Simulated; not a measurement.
# Polarisability and absorbance of two-dimensional MgBr2 (model structure), part 2 of 2

Aim: how much light one layer of MgBr2 (model structure) absorbs, and at which energies. The structure is a model built here, which may or may not match a known phase.

DFT, PBE, plane-wave PAW, default files, scalar-relativistic, independent-particle optical response without local fields.

So far. Step 3 (Ground state and bands): There is a gap, 4.77 eV on the path, so no carriers' term is needed.

## (4) Spectrum

The spectrum is a sum over vertical transitions between filled and empty bands at the fixed density, so many empty bands are needed.

This step: DFT, PBE, plane-wave PAW, default files, scalar-relativistic, independent-particle optical response without local fields.

Input file input.yaml:

```yaml
crystal:
  lattice:
    - [3.8813211263, -2.9e-09, 0.0]
    - [-1.9406605606, 3.3613226971, 0.0]
    - [0.0, 0.0, 18.02]
  atoms:
    - { symbol: Br, position: [0.0, 0.0, 0.5836837474] }
    - { symbol: Br, position: [0.6666666667, 0.3333333333, 0.4163162526] }
    - { symbol: Mg, position: [0.3333333333, 0.6666666667, 0.5] }
kpoints:
  mp_grid: { grid: [8, 8, 1] }
scf:
  occupations: { method: fixed }
hamiltonian:
  xc: pbe
  pseudopotentials: { kind: paw }
output:
  optics:
    e_range: [0, 12]
    de: 0.05
    sigma: 0.15
    nscf_kmesh: { grid: [15, 15, 1] }
    bands: { spectra_wanted_up_to: 12 }
```

On the command line:

```console
dft run input.yaml --threads 4 --pin off --max-ram 8192MiB --backend cpu --events-out ev --progress --plain --runs-dir out
```

Numbers of over 12 decimals in the logs are rounded to 6 here.

What it wrote:

```text
[...]
Crystal: 3 atoms, lattice volume = 235.096 Å³
Basis set: ecut = 420 eV, 4645 PW (Γ)
Bands: 16, of which v1, the nominal top of the filled ones, is band 12 counted from 1 (11 counted from 0)
Symmetry: 12 space group operations
[...]
k-points: 10 of 64
[...]
SCF iter   1: F=—  HF=-7494.686182 eV  |F-HF|=—  |Δ(HF+E_count)|=         —  Δρ=4.42e-4  dr2=5.36e-4  ethr=1.77e-3  ⟨swp⟩=6.6  Hψ=942  notcnv=0  defer=17
[...]
SCF iter   7: F=-7494.686547 eV  HF=-7494.686547 eV  |F-HF|=5.09e-11  |Δ(HF+E_count)|=  4.47e-10  Δρ=8.56e-8  dr2=9.08e-12  ethr=1.00e-12  ⟨swp⟩=9.6  Hψ=1048  notcnv=0
SCF 1 converged in 7 iterations: F = -7494.686547 eV  dr2 = 9.08e-12
[...]
output.optics: what the bands over the 41 summed would add to eps1, eps2 and the energy-loss function is held between a lower and an upper bound (9 Lanczos steps). eps1, eps2 and their loss function (loss_summed_bands) are given on every row as the summed bands alone make them. Along an axis, on a row where the two bounds hold the loss function to about 1 % of the greater of itself and 0.5 % of |1/eps|, its cell (loss_completed) is given, with the completed eps1 and eps2 that it is formed of (a cell that is left empty reads nan in the table and null in the record). The two bounds hold it so along every axis on all 241 rows up to 12.000 eV. [rest of the remark cut]
SCF converged after 7 iterations
Free energy (F): -7494.686547 eV
[...]
Internal energy: -7494.686547 eV  (E = F + TS)
E sigma→0 (E₀):  -7494.686547 eV
Fermi energy:    -4.046526 eV
[...]
--- Band table (eV; the first three rows and the last of 10) ---
  k-point 0: bands = [... 8 lower, -4.3607, -4.3607, -4.0465, -4.0465, 0.7205, 1.9747, 3.1177, 3.1344]
  k-point 1: bands = [... 8 lower, -4.4993, -4.4779, -4.3174, -4.0884, 1.2587, 2.5099, 3.2470, 3.2941]
  k-point 2: bands = [... 8 lower, -5.1117, -4.7750, -4.3411, -4.2214, 1.9575, 2.7049, 3.5333, 3.8884]
  k-point 9: bands = [... 8 lower, -6.0692, -5.5009, -4.6844, -4.5193, 2.2352, 4.0107, 4.1385, 4.9489]
```

Wall time 8.2 s (4 threads of Intel Xeon Platinum 8559C (Emerald Rapids), shared host); peak memory 1.1 GiB; 30 s of CPU time.

Read-outs, printed or worked out from the files:

```
static polarisability along x                         : 1.421 Å
onset (0.5 % absorbance, or the direct gap if higher) : 4.767 eV
strongest absorbance peak                             : 9.901 eV
peak absorbance                                       : 18.83 %
least direct gap on the mesh                          : 4.767 eV
bands summed                                          : 41
spectra valid up to                                   : 17.28 eV
program's estimate of the k-sum error in Im epsilon   : 0.06 %
electrons in the f-sum                                : 14.16
```

The absorbance of the free sheet, E ∥ x or y by photon energy; read off at these points:

```
photon energy (eV)  absorbance of the free sheet, E ∥ x or y (%)
             4.250                                             0
             4.500                                        0.0147
             4.750                                          1.11
             5.000                                          2.40
             5.250                                          2.34
             5.500                                          2.35
             5.750                                          2.42
             6.000                                          2.89
             6.250                                          3.99
             6.500                                          9.43
             6.750                                          14.9
             7.000                                          15.4
             7.200                                          17.7
             7.250                                          17.4
             7.500                                          13.5
             7.750                                          10.7
             8.000                                          12.6
             8.100                                          13.2
             8.250                                          11.9
             8.500                                          14.5
             8.600                                          15.9
             8.750                                          14.1
             9.000                                          15.0
             9.150                                          16.4
             9.250                                          15.5
             9.500                                          14.0
             9.750                                          17.8
             9.900                                          18.8
            10.000                                          18.2
            10.250                                          13.9
            10.500                                          9.83
            10.750                                          7.65
            11.000                                          6.72
            11.250                                          6.16
            11.500                                          6.92
            11.750                                          7.22
            12.000                                          6.88
```

The Im polarisability per area, E ∥ x or y has structure finer than the step of the table below, so its rows give means over 0.25 eV, whole bins alone (the curve runs from 0 to 12 eV). Peaks (eV: height): 7.200: 4.74, 8.600: 3.49, 9.150: 3.41, 9.900: 3.73.

The Im polarisability per area, E ∥ x or y by photon energy; means over each step:

photon energy (eV), Im polarisability per area, E ∥ x or y (Å) and a bar:
```
     4.25       0.00 
     4.50       0.02 
     4.75       0.38 ###
     5.00       0.75 #####
     5.25       0.72 #####
     5.50       0.69 #####
     5.75       0.69 #####
     6.00       0.79 #####
     6.25       1.11 #######
     6.50       2.55 #################
     6.75       4.01 ###########################
     7.00       4.22 ############################
     7.25       4.47 ##############################
     7.50       3.29 ######################
     7.75       2.51 #################
     8.00       2.78 ###################
     8.25       2.64 ##################
     8.50       3.09 #####################
     8.75       3.03 ####################
     9.00       3.11 #####################
     9.25       3.11 #####################
     9.50       2.77 ###################
     9.75       3.46 #######################
    10.00       3.48 #######################
    10.25       2.50 #################
    10.50       1.66 ###########
    10.75       1.23 ########
    11.00       1.03 #######
    11.25       0.93 ######
    11.50       1.01 #######
    11.75       1.04 #######
```

Table of Re polarisability per area, E ∥ x or y by photon energy:

```
photon energy (eV)  Re polarisability per area, E ∥ x or y (Å)
              0.00                                        1.42
              0.25                                        1.42
              0.50                                        1.43
              0.75                                        1.43
              1.00                                        1.44
              1.25                                        1.46
              1.50                                        1.47
              1.75                                        1.49
              2.00                                        1.52
              2.25                                        1.55
              2.50                                        1.58
              2.75                                        1.62
              3.00                                        1.67
              3.25                                        1.73
              3.50                                        1.80
              3.75                                        1.88
              4.00                                        1.99
              4.25                                        2.13
              4.50                                        2.37
              4.75                                        2.80
              5.00                                        2.50
              5.25                                        2.43
              5.50                                        2.51
              5.75                                        2.73
              6.00                                        3.13
              6.25                                        3.76
              6.50                                        4.60
              6.75                                        3.26
              7.00                                        2.37
              7.25                                       0.817
              7.50                                     0.00531
              7.75                                       0.465
              8.00                                       0.892
              8.25                                       0.479
              8.50                                        1.02
              8.75                                     -0.0137
              9.00                                       0.352
              9.25                                      -0.528
              9.50                                      -0.164
              9.75                                      -0.290
             10.00                                       -1.62
             10.25                                       -2.22
             10.50                                       -2.05
             10.75                                       -1.72
             11.00                                       -1.40
             11.25                                       -1.19
             11.50                                      -0.954
             11.75                                       -1.05
             12.00                                       -1.04
```

## (5) Static response with local fields

A static field by perturbation theory: the induced potential is included, and the Born charges come with it.

This step: DFT, PBE, plane-wave PAW, default files, scalar-relativistic, static field response by perturbation theory with local fields.

input.yaml, the sections that differ from step 4:

```yaml
crystal:
  lattice:
    - [3.8813211263, -2.9e-09, 0.0]
    - [-1.9406605606, 3.3613226971, 0.0]
    - [0.0, 0.0, 18.02]
  atoms:
    - { symbol: Br, position: [0.0, 0.0, 0.5836837474] }
    - { symbol: Br, position: [0.6666666667, 0.3333333333, 0.4163162526] }
    - { symbol: Mg, position: [0.3333333333, 0.6666666667, 0.5] }
  periodic: [true, true, false]
dielectric: {}
# kpoints, scf, hamiltonian: as in step 4
# output: removed
```

What it wrote:

```text
[...]
Warning: crystal.symmetry: narrowed to the stabiliser of the run's FFT grids — unitary ops 12 → 6. A dielectric: run reduces its k-points by its symmetry operations and, unless it solves one direction alone, fills in the field directions that it does not solve by them, which is exact only for operations that map its FFT grids onto themselves: under any other, a row that it fills in would bear another direction's share of the grids' error, or an atom's Born charges a like atom's. Excluded: 6 operations. The run can therefore solve more perturbations, solve them on more k-points, or both, and cost more. [rest of the remark cut]
[...]
Crystal: 3 atoms, lattice volume = 389.198 Å³
Basis set: ecut = 420 eV, 7671 PW (Γ), exchange–correlation on 54×54×400 points (8 copies of the dense FFT grid, shifted against one another)
Bands: 16, of which v1, the nominal top of the filled ones, is band 12 counted from 1 (11 counted from 0)
Symmetry: 12 space group operations
k-points: 21 of 64 (irreducible under 2 space group operations, time reversal used)
[...]
SCF iter   1: F=—  HF=-7494.685526 eV  |F-HF|=—  |Δ(HF+E_count)|=         —  Δρ=3.16e-4  dr2=4.74e-4  ethr=1.77e-3  ⟨swp⟩=9.1  Hψ=2430  notcnv=0  defer=40
[...]
SCF iter   8: F=-7494.686510 eV  HF=-7494.686510 eV  |F-HF|=2.09e-11  |Δ(HF+E_count)|=  7.11e-10  Δρ=4.80e-8  dr2=1.14e-11  ethr=1.00e-12  ⟨swp⟩=15.6  Hψ=2881  notcnv=0
SCF 1 converged in 8 iterations: F = -7494.686510 eV  dr2 = 1.14e-11
[...]
DFPT response loops at Γ: preconditioner auto → none (the input reference at scf.mixing.eps_inf says where Resta's filter doesn't serve); β = 0.50; Broyden in place of MSR1
── the response to a field inside a basis, on 8×8×1 k-points: an SCF that follows is theirs, and a resumed run solves both again ──
Bands: 13, of which v1, the nominal top of the filled ones, is band 12 counted from 1 (11 counted from 0)
k-points: 20 of 64 (irreducible under 2 space group operations, time reversal used)
[...]
Eigensolver: Dense (20 Hₖ)
SCF iter   1: F=—  HF=-7494.683940 eV  |F-HF|=—  |Δ(HF+E_count)|=         —  Δρ=2.89e-5  dr2=8.39e-7  ethr=1.00e-1
[...]
SCF iter   3: F=-7494.683943 eV  HF=-7494.683943 eV  |F-HF|=6.18e-8  |Δ(HF+E_count)|=   8.78e-7  Δρ=2.17e-6  dr2=7.34e-8  ethr=8.97e-10
SCF 1 converged in 3 iterations: F = -7494.683943 eV  dr2 = 7.34e-8
[...]
SCF converged after 8 iterations
Free energy (F): -7494.686510 eV
[...]
Internal energy: -7494.686510 eV  (E = F + TS)
E sigma→0 (E₀):  -7494.686510 eV
Fermi energy:    -7.416606 eV
[...]
--- Band table (eV; the first three rows and the last of 21) ---
  k-point 0: bands = [... 8 lower, -7.7307, -7.7307, -7.4166, -7.4166, -2.6495, -1.3959 (-1.3959°), -0.3096, -0.1661]
  k-point 1: bands = [... 8 lower, -7.8693, -7.8480, -7.6875, -7.4585, -2.1112, -0.8620 (-0.8621°), -0.1424, -0.0515]
  k-point 2: bands = [... 8 lower, -8.4818, -8.1451, -7.7112, -7.5915, -1.4125, -0.6648 (-0.6648°), 0.1495, 0.5561]
  k-point 20: bands = [... 8 lower, -9.2355, -8.5833, -8.2003, -7.7624, -1.0777, 0.3510, 0.7493, 1.5046]
  ° read free of the cell's end (the report's vacuum.weakly_bound_levels)
--- Dielectric response (ions clamped): 3 representative field directions + reference, inside a basis on a mesh of 64 k-points (Σ response iterations 15) ---
  ε∞ (high-frequency dielectric tensor):
        1.526552    -0.000000    -0.000000
       -0.000000     1.526552    -0.000000
       -0.000000    -0.000000     1.146239
  α∞ (the layer's polarisability for a field applied outside it; Å, Gaussian; ε∞ is over the cell's 29.832 Å):
        1.250007    -0.000000    -0.000000
       -0.000000     1.250007    -0.000000
       -0.000000    -0.000000     0.347164
  Born effective charges Z* (e; rows j = field, columns β = displacement):
    site 0:
        -1.18949    0.00000    0.00000
         0.00000   -1.18949    0.00000
         0.00000    0.00000   -0.24353
    site 1:
        -1.18949    0.00000    0.00000
         0.00000   -1.18949    0.00000
         0.00000    0.00000   -0.24353
    site 2:
         2.37897   -0.00000   -0.00000
        -0.00000    2.37897   -0.00000
        -0.00000   -0.00000    0.48706
  Z* charge neutrality: 1.721e-3 e pre-enforcement
  solved inside a basis spanned on kpoints, on 8×8×1 k-points, its susceptibility summed on 12×12×1: ε∞ is read to err by 2.3e-3, Z* by 1.2e-2 e (field_mesh: kpoints solves on kpoints); Z* is corrected for what the basis lacks
```

The job ended after 18 s (4 threads; peak memory 1.1 GiB).

Read-outs, printed or worked out from the files:

```
static polarisability along x : 1.25 Å
```

Polarisability per area with local fields (Å):

```
1.25 0.00 0.00
0.00 1.25 0.00
0.00 0.00 0.35
```

Diagonal elements. Born, by row:

```
atom  Z*xx (e)  Z*yy (e)  Z*zz (e)
 Br1    -1.189    -1.189    -0.244
 Br2    -1.189    -1.189    -0.244
 Mg3     2.379     2.379     0.487
```

The principal values of the polarisability per area with local fields are 0.35, 1.25 and 1.25 Å.

## (6) What came out

```yaml
gap_on_the_path: 4.77 eV
least_direct_gap_on_the_path: 4.77 eV
static_polarisability_along_x: 1.42 Å
onset_0p5_absorbance_or_the_direct_gap_if_higher: 4.77 eV
strongest_absorbance_peak: 9.90 eV
peak_absorbance: 18.8 %
static_polarisability_along_x_static_response_with_local_fields: 1.25 Å
```

**Reading.** At this level (PBE, independent particles) the MgBr2 sheet has a static in-plane polarisability of 1.42 Å (1.25 Å with local fields) and absorbs 0.0 % of green light at normal incidence. The gap on the path is direct, 4.77 eV. Lines 0.15 eV wide carry a tail of absorption under the direct gap, past the threshold already at 4.67 eV. In the base run the highest peak of the absorbance is 18.8 % of normally incident light, at 9.90 eV (E ∥ x, up to 12 eV). With local fields and the functional's kernel the static response is 1.25 against 1.42 for independent particles (-12 %). In the base spectrum excitons and phonon-assisted transitions are missing, and so are local fields; PBE gaps are as a rule too small, which pulls the onset down and the polarisability up. In the base run ε includes the program's bounded estimate of what the bands above those summed add. In the base run the cell is 18.0 Å high, and the in-plane polarisability is (ε − 1) times that height over 4π; a run in another cell uses its own height.

[Logs are printed without paths, hosts, clocks, repeated set-up lines and the standing remarks that a program may print on its own settings, such as how far it seeks lower states.]

[Hosts, paths, dates, database ids (printed as entryN), source tags and the programs' standing remarks are cut or masked in the printed files.]
